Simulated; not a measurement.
# The gap of AlBO3 (R-3c): a ladder of methods and an error budget

Aim: a best estimate of the quasiparticle gap of AlBO3 (R-3c), with each correction and its cost laid out.

Calculated with an electronic-structure code; density functionals, hybrids, G0W0, plane waves, PAW.

## Step 1: Set-up

It takes space group R-3c (No. 167, trigonal). The conventional cell has a = 4.464 Å, b = 4.464 Å, c = 13.745 Å, α = 90.00°, β = 90.00°, γ = 120.00°. Nearest to Al lie 6 O at 1.92 Å. Nearest to B lie 3 O at 1.38 Å. Nearest to O lie 1 B at 1.38 Å and 2 Al at 1.92 Å. Farther neighbours and most contacts between anions are not listed.

The cell and positions come from the Crystallography Open Database and are kept as given unless a step says otherwise. The default PAW set here is soft_2. Its files were made with PBE.

## Step 2: PBE bands

The cheap functional maps the bands first; the places of the edges decide which points the dearer methods must see.

This step: DFT, PBE, plane waves, PAW.

input.yaml

```yaml
crystal:
  lattice:
    - [2.2319, 1.2885880658, 4.5816666667]
    - [-2.2319, 1.2885880658, 4.5816666667]
    - [0.0, -2.5771761316, 4.5816666667]
  atoms:
    - { symbol: Al, position: [0.0, 0.0, 0.0] }
    - { symbol: Al, position: [0.5, 0.5, 0.5] }
    - { symbol: B, position: [0.25, 0.25, 0.25] }
    - { symbol: B, position: [0.75, 0.75, 0.75] }
    - { symbol: O, position: [0.94098, 0.55902, 0.25] }
    - { symbol: O, position: [0.25, 0.94098, 0.55902] }
    - { symbol: O, position: [0.55902, 0.25, 0.94098] }
    - { symbol: O, position: [0.05902, 0.44098, 0.75] }
    - { symbol: O, position: [0.75, 0.05902, 0.44098] }
    - { symbol: O, position: [0.44098, 0.75, 0.05902] }
kpoints:
  mp_grid: { grid: [6, 6, 6] }
  band_path:
    path:
      - [[0.0, 0.0, 0.0], [0.5, 0.5, 0.5], [0.7805994235733, 0.2194005764267, 0.5]]
      - [[0.5000000000005, -0.2194005764275, 0.2194005764269], [0.5000000000001, -4.895573042895e-13, 3.496143786664e-13], [0.0, 0.0, 0.0], [0.359700288214, -0.359700288214, 0.0]]
      - [[0.6402997117869, -3.753746510443e-13, 0.3597002882135], [0.5000000000005, -1.398722466302e-13, 0.4999999999997], [0.0, 0.0, 0.0]]
    npoints: 10
hamiltonian:
  xc: pbe
scf:
  occupations: { method: fermi_dirac, width: 0.02 }
  n_extra_bands: 7
output:
  forces: true
  stress: true
  eigenvalues: true
  write_density: true
  write_potential: true
  elf: true
  volumetric_format: npy
```

On the command line:

```sh
$ dft run input.yaml --threads 3 --pin off --max-ram 64512MiB --backend cuda --events-out ev --progress --plain --runs-dir out --devices 1 --max-vram 24GiB  # rebuilt from the run's record
```

Numbers of over 12 decimals in the logs are rounded to 6 here.

What it wrote:

```text
scf.n_extra_bands = 7 over 24 filled bands (N_el = 48.0): the run solves 31 bands
GPUs: using 1 of 1 available (devices: 1).
Engine: dft, x86_64-unknown-linux-gnu
Pseudopotentials: kind: paw
Pseudopotential: Al, paw, valence charge 3, recommended cutoff 420 eV (normal), Al.paw
Pseudopotential: B, paw, valence charge 3, recommended cutoff 420 eV (normal), B.paw
Pseudopotential: O, paw, valence charge 6, recommended cutoff 420 eV (normal), O.paw
Functional definition: PBE
  parameter kappa = 0.804
  parameter beta = 0.066725
  exchange = pbe_x(kappa = kappa, mu = beta*pi^2/3)
  correlation = pbe_c(beta = beta)
device memory: the entry about to start is reckoned to put 1.6 GiB on a device that reports 78.6 GiB free (of which the cap on the GPU budget leaves the run 24.0 GiB)
GPU FFT provider: cuFFT
GPU libraries: cuBLAS 13.8.1, cuFFT 12.4.0, cuSOLVER 12.3.2
Crystal: 10 atoms, lattice volume = 79.061 Å³
Basis set: ecut = 420 eV, 1539 PW (Γ), exchange–correlation on 72×72×72 points (8 copies of the dense FFT grid, shifted against one another)
Bands: 31, of which v1, the nominal top of the filled ones, is band 24 counted from 1 (23 counted from 0)
Symmetry: 12 space group operations
Space group: R-3c (ITA 167), of the structure as read, at distance tolerance 4.3e-5 Å
k-points: 32 of 216
Non-local potential: Al, projectors of the file, l = 0: 2, l = 1: 2, l = 2: 1
Non-local potential: B, projectors of the file, l = 0: 2, l = 1: 2, l = 2: 1
Non-local potential: O, projectors of the file, l = 0: 2, l = 1: 2, l = 2: 1
PAW form: soft (Blöchl's): semilocal exchange-correlation on the pseudo side does not see the compensation charge
PAW one-centre angular grid: Al, 110 points (default); XC on 64 Gauss nodes
PAW one-centre angular grid: B, 110 points (default); XC on 64 Gauss nodes
PAW one-centre angular grid: O, 110 points (default); XC on 64 Gauss nodes
Initial density: superposition of atomic densities (neutral atoms: chi_scale 0, normalization atom), corrected by the library's trained network
Initial wavefunctions: pseudopotential atomic-orbital guess
GPU buffer pool allocated for 46656 grid points (all kernels)
GPU transforms: local potential and band sums: pruned to the plane-wave sphere, on 36×36×36
Functional: x = pbe(κ = 0.804, μ = 0.219515), c = pbe(β = 0.066725)
SCF iter   1: F=—  HF=-4803.394743 eV  |F-HF|=—  |Δ(HF+E_count)|=         —  Δρ=1.58e-3  dr2=7.15e-4  ethr=1.77e-3  ⟨swp⟩=9.0  Hψ=5428  notcnv=0
preconditioner: auto → Resta (q_TF=auto, 2.511 Å⁻¹)  ε∞=3.9  [insulator: Δε(μ)=5.973 eV  Ē_g=16.900 eV  σ=0.020 eV  W_gap=1.00  n_scr=20 (ndim 8)  ℏωp=28.9 eV  f_vac=0.000  D(μ)=0.00/eV (n_scr^D=0)  ε∞_Penn≈3.9]
SCF iter   2: F=—  HF=-4803.397344 eV  |F-HF|=—  |Δ(HF+E_count)|=   2.60e-3  Δρ=8.61e-4  dr2=2.21e-4  ethr=1.49e-6  ⟨swp⟩=2.3  Hψ=2139  notcnv=0  defer=76
SCF iter   3: F=—  HF=-4803.397999 eV  |F-HF|=—  |Δ(HF+E_count)|=   6.55e-4  Δρ=2.76e-4  dr2=4.10e-5  ethr=4.60e-7  ⟨swp⟩=2.2  Hψ=1526  notcnv=0  defer=76
SCF iter   4: F=—  HF=-4803.398147 eV  |F-HF|=—  |Δ(HF+E_count)|=   1.48e-4  Δρ=7.25e-5  dr2=2.18e-6  ethr=8.53e-8  ⟨swp⟩=2.0  Hψ=1556  notcnv=0  defer=76
SCF iter   5: F=—  HF=-4803.398149 eV  |F-HF|=—  |Δ(HF+E_count)|=   1.23e-6  Δρ=1.95e-5  dr2=1.94e-7  ethr=4.54e-9  ⟨swp⟩=2.4  Hψ=1642  notcnv=0  defer=76
SCF iter   6: F=-4803.398149 eV  HF=-4803.398149 eV  |F-HF|=3.05e-9  |Δ(HF+E_count)|=   2.02e-7  Δρ=3.43e-6  dr2=4.22e-9  ethr=2.08e-10  ⟨swp⟩=13.8  Hψ=7301  notcnv=0
SCF 1 converged in 6 iterations: F = -4803.398149 eV  dr2 = 4.22e-9
[...]
device memory: the entry about to start is reckoned to put 3.0 GiB on a device that reports 78.0 GiB free (of which the cap on the GPU budget leaves the run 24.0 GiB)
NSCF: frozen V_eff on 73 k-points, pencils in batches of 32, up to order 140
SCF converged after 6 iterations
Free energy (F): -4803.398149 eV
Harris-Foulkes:  -4803.398149 eV  (|F-HF|=3.05e-9)
Internal energy: -4803.398149 eV  (E = F + TS)
E sigma→0 (E₀):  -4803.398149 eV
Fermi energy:    10.334161 eV
--- Per-component energies (eV) ---
  E_band       = 2.702290
  E_kinetic    = 1223.777795
  E_local      = -2072.884147  (includes V_loc(G=0)·N_el)
  E_nonlocal   = 330.732510
  E_hartree    = 730.255924
  E_xc         = -591.565750
  E_vxc        = -706.280474  (∫ρ·V_xc dr)
  E_paw        = -2045.613047  (= ΣΔE_a)
  E_vpaw       = -233.170562  (= ΣTr[D̂ρ^β])
  E_aug_tail   = 0.015370  (compensation charges beyond the density's cutoff)
  E_ewald      = -2378.116803
  E_smearing   = -0.000000  (= −TS)
  E_closure    = 0.000000  (closes the sum)
  Σ components = -4803.398149   (vs F -4803.398149, Δ=0.00e0)
--- Forces (eV/Å), atoms counted from 1 ---
  atom   1  Al     0.00000000    -0.00000000     0.00000000
  atom   2  Al     0.00000000     0.00000000     0.00000000
  atom   3  B      0.00000000     0.00000000    -0.00000000
  atom   4  B     -0.00000000    -0.00000000     0.00000000
  atom   5  O     -0.03344456     0.00000000     0.00000000
  atom   6  O      0.01672228    -0.02896383    -0.00000000
  atom   7  O      0.01672228     0.02896383    -0.00000000
  atom   8  O      0.03344456    -0.00000000    -0.00000000
  atom   9  O     -0.01672228     0.02896383     0.00000000
  atom  10  O     -0.01672228    -0.02896383     0.00000000
  max |Σ_I F_I| component: 3.47e-18 eV/Å
--- Stress (GPa, compression-positive) ---
        7.348792      -0.000000       0.000000
       -0.000000       7.348792      -0.000000
        0.000000      -0.000000       5.901667
  P = ⅓ Tr σ = 6.8664 GPa (68.664 kbar)
--- Band table (eV; the first three rows and the last of 32) ---
  k-point 0: bands = [... 20 lower, 6.2580, 6.4878, 7.3484, 7.3484, 13.5255, 13.8639, 15.9306, 18.4098, ... 3 higher]
  k-point 1: bands = [... 20 lower, 6.1649, 6.5966, 6.9636, 7.2833, 13.6212, 14.4362, 15.5387, 18.2198, ... 3 higher]
  k-point 2: bands = [... 20 lower, 5.9417, 6.3544, 6.8733, 7.1573, 13.9209, 14.8285, 15.6133, 17.7322, ... 3 higher]
  k-point 31: bands = [... 20 lower, 6.7007, 6.7007, 6.7007, 6.7007, 13.8603, 13.8603, 16.5906, 16.5906, ... 3 higher]
```

The job ended after 4.7 s (1 × NVIDIA H100 80GB HBM3 (shared by 3 runs) with 3 threads of AMD EPYC 7R13 (Zen 3), shared host; peak memory 1 GiB; 3 s of CPU time).

The column dr2 measures how far the density is from self-consistency, as an energy; F and HF (Harris–Foulkes) agree once it is small.

Numbers from this step:

```
pressure             : 6.866 GPa
filled bands         : 24
gap                  : 5.941 eV
valence top at       : Γ
conduction bottom at : k = (0.250, 0.250, 0.250)
least direct gap     : 6.059 eV
```

The gap is indirect, with the least direct gap 0.12 eV higher. The pressure of 7 GPa says that this functional would expand the cell; it is kept.

Electronic bands along the path, in eV, zero at the top of the highest nominally filled band:

| point | band 21 | band 22 | band 23 | band 24 | band 25 | band 26 | band 27 | band 28 |
| --- | --- | --- | --- | --- | --- | --- | --- | --- |
| Γ | -1.09 | -0.86 | 0.00 | 0.00 | 6.18 | 6.52 | 8.58 | 11.06 |
| halfway | -0.98 | -0.98 | -0.20 | -0.20 | 5.94 | 7.60 | 7.82 | 10.58 |
| T | -0.65 | -0.65 | -0.65 | -0.65 | 6.51 | 6.51 | 9.24 | 9.24 |
| halfway | -1.19 | -1.19 | -0.67 | -0.67 | 6.88 | 6.88 | 9.70 | 9.70 |
| H2 | -1.04 | -1.04 | -0.46 | -0.46 | 7.25 | 7.25 | 9.63 | 9.63 |
| jump to H0 | -1.04 | -1.04 | -0.46 | -0.46 | 7.25 | 7.25 | 9.63 | 9.63 |
| halfway | -1.16 | -1.16 | -0.30 | -0.30 | 7.09 | 7.09 | 9.48 | 9.48 |
| L | -1.40 | -1.40 | -0.29 | -0.29 | 6.92 | 6.92 | 9.58 | 9.58 |
| halfway | -1.29 | -0.79 | -0.55 | -0.13 | 6.41 | 7.64 | 7.84 | 10.54 |
| Γ | -1.09 | -0.86 | 0.00 | 0.00 | 6.18 | 6.52 | 8.58 | 11.06 |
| halfway | -1.23 | -0.80 | -0.47 | -0.24 | 6.49 | 7.81 | 7.96 | 10.14 |
| S0 | -1.09 | -1.02 | -0.50 | -0.30 | 7.22 | 7.30 | 9.33 | 9.88 |
| jump to S2 | -1.09 | -1.02 | -0.50 | -0.30 | 7.22 | 7.30 | 9.33 | 9.88 |
| halfway | -1.12 | -0.99 | -0.66 | -0.44 | 6.98 | 7.74 | 9.57 | 9.77 |
| F | -1.12 | -0.96 | -0.79 | -0.51 | 6.87 | 7.97 | 9.74 | 9.75 |
| halfway | -1.12 | -0.95 | -0.44 | -0.44 | 6.37 | 7.92 | 7.93 | 10.51 |
| Γ | -1.09 | -0.86 | 0.00 | 0.00 | 6.18 | 6.52 | 8.58 | 11.06 |

Electrostatic potential energy in the ac plane of the conventional cell at fractional y = 0.000, with atoms of Al and B and O within 0.2 Å of it. With pseudopotentials it is smooth inside the atoms' cores, unlike the true potential.

Values in eV, 24 rows by 14 columns, each cell a mean:
```
 -1  -6  -5   5  10  12  12  11   5   1   3   0  -7  -3
  0   2   7  10  11  12  11  -5 -30 -36 -27  -3   4   1
 11  12  12  12  12  11   9  -1 -23 -29 -18   5  11  11
 11  12  12  12  11  10   9   9   8   8  11  12  12  11
 -4   2   8   5   1   4   9  10  10  11  11  10   6  -2
-40 -29 -13 -31 -37 -31  -6  10  11  12  10   6 -14 -38
-33 -21  -6 -22 -30 -23   0  10  11  11  11   7  -8 -30
  4   7  10  10   9   9   9   9  10  11  12  11   9   5
 12  12  12  12  12  10   9   8   3   1   6  12  12  12
 10  10  11  12  12  11  10  -6 -31 -37 -26   0  10  10
 -4  -3   3   9  11  12  11   1 -21 -28 -19   0   0  -4
  2  -4  -7   4  10  12  13  12  11   8   6  -2  -7   0
 -1  -6  -5   3   1   2   9  12  12  11   8   0  -7  -3
  0   2   5 -16 -34 -35 -20   7  11  12  11   9   4   0
 11  12  11  -7 -26 -28 -13   7  10  11  12  12  12  11
 11  11  12  12   9   8   8   9  10  11  12  12  12  11
 -4   2   8  11  11  11  10   9   7   1   2   8   6  -1
-40 -29  -1   9  11  12  11   6 -21 -36 -36 -21 -16 -38
-33 -21   2   9  11  11  11   8 -13 -28 -28 -13  -9 -30
  4   7  10  11  11  10   9   9   9   8   9  10   9   5
 12  12  12  10   3   1   6   9  10  11  12  12  12  12
 10  10   9 -15 -34 -36 -21   6  11  12  12  12  11  10
 -4  -3   2 -10 -26 -27 -12   9  12  11  10   6   0  -4
  2  -4  -7   4   7   9  12  12  12  11   8  -2  -8   0
```
Columns run along a (4.5 Å; values clipped at the 3rd and 97th percentile), rows up along c (13.7 Å), edges of the conventional cell, whose origin can differ from the input's. Atoms in or near the plane, at fractional coordinates: Al at (0.00, 0.00), Al at (0.00, 0.50), B at (0.00, 0.25), B at (0.00, 0.75), O at (0.69, 0.25), O at (0.67, 0.58), O at (0.64, 0.92), O at (0.31, 0.75), O at (0.33, 0.42), O at (0.36, 0.08).

ELF in the ac plane of the conventional cell at fractional y = 0.000, with atoms of Al and B and O within 0.2 Å of it. It is the smooth field of the valence electrons, not physical close to the nuclei.

Ten even steps from '0' (0.02) to '9' (0.85), each cell a mean:
```
00000015788740
00100059868971
00000048879840
00011113565300
13577752000011
06985895000220
05987884000121
12356531111011
00000025787510
00000058868951
00100048879971
00011113566520
01688763000000
04997697200010
02798786200000
00145642111000
12100014787652
01210027966992
02210027977982
11001112565431
00367863100000
03897687200000
03998897100010
00466541111100
```
Columns run along a (4.5 Å), rows up along c (13.7 Å), edges of the conventional cell, whose origin can differ from the input's. Atoms in or near the plane, at fractional coordinates: Al at (0.00, 0.00), Al at (0.00, 0.50), B at (0.00, 0.25), B at (0.00, 0.75), O at (0.69, 0.25), O at (0.67, 0.58), O at (0.64, 0.92), O at (0.31, 0.75), O at (0.33, 0.42), O at (0.36, 0.08).

## Step 3: LDA

Another semilocal functional, at almost no cost, to see the spread among them.

This step: DFT, LDA, plane waves, PAW.

input.yaml

```yaml
crystal:
  lattice:
    - [2.2319, 1.2885880658, 4.5816666667]
    - [-2.2319, 1.2885880658, 4.5816666667]
    - [0.0, -2.5771761316, 4.5816666667]
  atoms:
    - { symbol: Al, position: [0.0, 0.0, 0.0] }
    - { symbol: Al, position: [0.5, 0.5, 0.5] }
    - { symbol: B, position: [0.25, 0.25, 0.25] }
    - { symbol: B, position: [0.75, 0.75, 0.75] }
    - { symbol: O, position: [0.94098, 0.55902, 0.25] }
    - { symbol: O, position: [0.25, 0.94098, 0.55902] }
    - { symbol: O, position: [0.55902, 0.25, 0.94098] }
    - { symbol: O, position: [0.05902, 0.44098, 0.75] }
    - { symbol: O, position: [0.75, 0.05902, 0.44098] }
    - { symbol: O, position: [0.44098, 0.75, 0.05902] }
kpoints:
  mp_grid: { grid: [6, 6, 6] }
  band_path:
    path:
      - [0.0, 0.0, 0.0]
      - [0.5, 0.5, 0.5]
      - [0.7805994236, 0.2194005764, 0.5]
      - [0.5, -0.2194005764, 0.2194005764]
      - [0.5, 0.0, 0.0]
      - [0.3597002882, -0.3597002882, 0.0]
      - [0.6402997118, 0.0, 0.3597002882]
      - [0.5, 0.0, 0.5]
      - [0.25, 0.25, 0.25]
      - [0.15, 0.15, 0.15]
    npoints: 1
hamiltonian:
  xc: lda
scf:
  occupations: { method: fixed }
  n_extra_bands: 7
output:
  forces: true
  stress: true
  eigenvalues: true
```

What it wrote:

```text
[...]
GPUs: using 1 of 1 available (devices: 1).
[...]
GPU FFT provider: cuFFT
GPU libraries: cuBLAS 13.8.1, cuFFT 12.4.0, cuSOLVER 12.3.2
Crystal: 10 atoms, lattice volume = 79.061 Å³
Basis set: ecut = 420 eV, 1539 PW (Γ)
Bands: 31, of which v1, the nominal top of the filled ones, is band 24 counted from 1 (23 counted from 0)
Symmetry: 12 space group operations
[...]
k-point 0: bands = [... 20 lower, 5.9042, 6.1383, 7.0158, 7.0158, 12.9762, 13.4589, 15.4081, 17.8960, ... 3 higher]
  k-point 1: bands = [... 20 lower, 5.8094, 6.2501, 6.6256, 6.9488, 13.0739, 14.0155, 15.0112, 17.6302, ... 3 higher]
  k-point 2: bands = [... 20 lower, 5.5807, 6.0047, 6.5310, 6.8195, 13.3735, 14.2948, 15.1584, 17.1701, ... 3 higher]
  k-point 31: bands = [... 20 lower, 6.3521, 6.3521, 6.3521, 6.3521, 13.2966, 13.2966, 16.1483, 16.1483, ... 3 higher]
[key lines of the parts left out:]
SCF converged after 6 iterations
Free energy (F): -4670.243517 eV
Fermi energy:    7.015789 eV
P = ⅓ Tr σ = -5.6891 GPa (-56.891 kbar)
```

Wall time 11 s (1 × NVIDIA H100 80GB HBM3 (shared by 3 runs) with 3 threads); peak memory 0.97 GiB.

Numbers from this step:

| Property | Result |
| --- | --- |
| pressure | -5.689 GPa |
| gap | 5.722 eV |
| valence top at | Γ |
| conduction bottom at | k = (0.250, 0.250, 0.250) |
| least direct gap | 5.853 eV |

The gap stands −0.22 eV against PBE.

## Step 4: r2SCAN

The meta-GGA depends on the orbitals through the kinetic-energy density, which usually opens the gap somewhat.

This step: DFT, r2SCAN, plane waves, PAW.

Edit input.yaml of step 3 so:

```diff
@@ -32,3 +32,3 @@
 hamiltonian:
-  xc: lda
+  xc: r2scan
 scf:
```

What it wrote:

```text
[...]
GPUs: using 1 of 1 available (devices: 1).
[...]
GPU FFT provider: cuFFT
GPU libraries: cuBLAS 13.8.1, cuFFT 12.4.0, cuSOLVER 12.3.2
Crystal: 10 atoms, lattice volume = 79.061 Å³
Basis set: ecut = 500 eV, 1997 PW (Γ), exchange–correlation on 160×160×160 points (64 copies of the dense FFT grid, shifted against one another)
[...]
k-point 0: bands = [... 20 lower, 5.8205, 6.0804, 6.9211, 6.9211, 13.9509, 14.3327, 16.5157, 19.0202, ... 3 higher]
  k-point 1: bands = [... 20 lower, 5.7263, 6.1824, 6.5346, 6.8565, 14.0529, 14.9145, 16.0965, 18.8361, ... 3 higher]
  k-point 2: bands = [... 20 lower, 5.5030, 5.9136, 6.4525, 6.7326, 14.3666, 15.3427, 16.1478, 18.3128, ... 3 higher]
  k-point 31: bands = [... 20 lower, 6.2698, 6.2698, 6.2698, 6.2698, 14.3665, 14.3665, 17.1407, 17.1407, ... 3 higher]
[key lines of the parts left out:]
SCF converged after 6 iterations
Free energy (F): -4819.392408 eV
Fermi energy:    6.921118 eV
P = ⅓ Tr σ = -0.1171 GPa (-1.171 kbar)
```

Wall time 7.4 s (1 × NVIDIA H100 80GB HBM3 (shared by 3 runs) with 3 threads); peak memory 1.1 GiB.

This step gave:

| Quantity | Value |
| --- | --- |
| pressure | -0.1171 GPa |
| gap | 6.840 eV |
| valence top at | Γ |
| conduction bottom at | k = (0.250, 0.250, 0.250) |
| least direct gap | 6.942 eV |

The gap stands +0.90 eV against PBE.

## Step 5: HSE06

The screened hybrid is the usual rung above semilocal functionals: a quarter of exact exchange, cut off beyond a few ångström.

This step: DFT, HSE06, plane waves, PAW.

Edit input.yaml of step 4 so:

```diff
@@ -17,3 +17,3 @@
 kpoints:
-  mp_grid: { grid: [6, 6, 6] }
+  mp_grid: { grid: [4, 4, 4] }
   band_path:
@@ -32,3 +32,3 @@
 hamiltonian:
-  xc: r2scan
+  xc: hse06
 scf:
@@ -40 +40,5 @@
   eigenvalues: true
+  write_density: true
+  write_potential: true
+  elf: true
+  volumetric_format: npy
```

What it wrote:

```text
[...]
--- Band table (eV; the first three rows and the last of 13) ---
  k-point 0: bands = [... 20 lower, 4.8717, 5.1203, 5.9985, 5.9985, 14.1672, 14.4827, 16.8094, 19.1483, ... 3 higher]
  k-point 1: bands = [... 20 lower, 4.6602, 5.1851, 5.4247, 5.8567, 14.4125, 15.6604, 15.9562, 18.6204, ... 3 higher]
  k-point 2: bands = [... 20 lower, 4.5403, 4.5403, 5.6790, 5.6790, 14.9604, 14.9604, 17.7366, 17.7366, ... 3 higher]
  k-point 12: bands = [... 20 lower, 5.3283, 5.3283, 5.3283, 5.3283, 14.5444, 14.5444, 17.3900, 17.3900, ... 3 higher]
[key lines of the parts left out:]
Free energy (F): -4804.072283 eV
Fermi energy:    5.998465 eV
P = ⅓ Tr σ = -1.2551 GPa (-12.551 kbar)
```

It took 23 s on 1 × NVIDIA H100 80GB HBM3 (shared by 3 runs) with 3 threads; peak memory 1.9 GiB; 43 s of CPU time.

This step gave:

| Quantity | Value |
| --- | --- |
| gap | 7.930 eV |
| valence top at | Γ |
| conduction bottom at | k = (0.250, 0.250, 0.250) |
| least direct gap | 8.046 eV |

The gap stands +1.99 eV against PBE.

[end of part 1 of 3]

[Paths, hosts, dates, memory and timing lines, banners, echoed tables and standing remarks are left out of the program output.]

[Logs are printed without paths, hosts, clocks, repeated set-up lines and the standing remarks that a program may print on its own settings, such as how far it seeks lower states.]

[Runs of the session that timed out or met a known fault of the program may be left out.]

[Cells called generated may have been cut or substituted from an entry of the Crystallography Open Database or the Materials Project.]

[Hosts, paths, dates, database ids (printed as entryN), source tags and the programs' standing remarks are cut or masked in the printed files.]
